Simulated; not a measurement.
## KF (Carobbiite): electronic free energy of the static lattice less the lowest against volume, fitted and tested on a withheld row

System: KF (Carobbiite), 1 K and 1 F in the cell, space group Fm-3m. From the study “KF (Carobbiite, Fm-3m): a volume series of phonon spectra”.

Method: DFT LDA, scalar-relativistic, plane waves, PAW. Settings shared by all rows: cutoff 420 eV, 8×8×8 k-mesh, fixed occupations.

Each row is one run; the cell is scaled evenly and the fractional positions agree within 0.0002.

Results; the value marked ? is withheld (times on 4 threads of Arm Neoverse V2, shared host):

| volume (Å³/atom) | electronic free energy of the static lattice less the lowest (meV/atom) | time |
| --- | --- | --- |
| 16.679 | 1.688 | 0.31 s |
| 16.937 | 0.000 | 0.31 s |
| 17.453 | ? | 0.32 s |
| 17.711 | 1.385 | 0.38 s |
| 18.055 | 4.756 | 0.33 s |

**Question.** Fit the rows given and predict the electronic free energy of the static lattice less the lowest at volume = 17.453 Å³/atom.

**Law.** Energy against volume follows the Birch–Murnaghan form, which is a polynomial in the Eulerian strain: second order (which fixes B′ at 4), a parabola in t = (V/17.453)^(−2/3) − 1. In symbols, E = c0 + c1 t + c2 t², with electronic free energy of the static lattice less the lowest in meV/atom.

**Fit.** Least squares on 4 rows gives c0 = -0.078621, c1 = -100.764 and c2 = 5160.65.

| volume (Å³/atom) | t | computed | fit | computed − fit |
| --- | --- | --- | --- | --- |
| 16.679 | 0.030703 | 1.688 | 1.6924 | -0.0044 |
| 16.937 | 0.020209 | 0.000 | -0.0074 | 0.0074 |
| 17.711 | -0.0097352 | 1.385 | 1.3914 | -0.0064 |
| 18.055 | -0.022354 | 4.756 | 4.7526 | 0.0034 |

The slope vanishes at t = 0.009763, so the minimum lies at V = 17.453 × (1 + t)^(−3/2) = 17.2 Å³/atom. There B = V d²E/dV² = (4/9)(1 + t)² (d²E/dt²) / V = 43.6 GPa.

**Prediction.** At volume = 17.453 Å³/atom, t = 0, so the law predicts -0.0786 meV/atom. The computed value is 0.010 meV/atom, 0.0886 above the prediction. The row lies between fitted rows, so this is an interpolation.

So the prediction fails: the law follows the fitted rows but not this one.

[Hosts, paths, dates, database ids (printed as entryN), source tags and the programs' standing remarks are cut or masked in the printed files.]

[A step with changed settings may run another functional than the one named; its input shows which.]
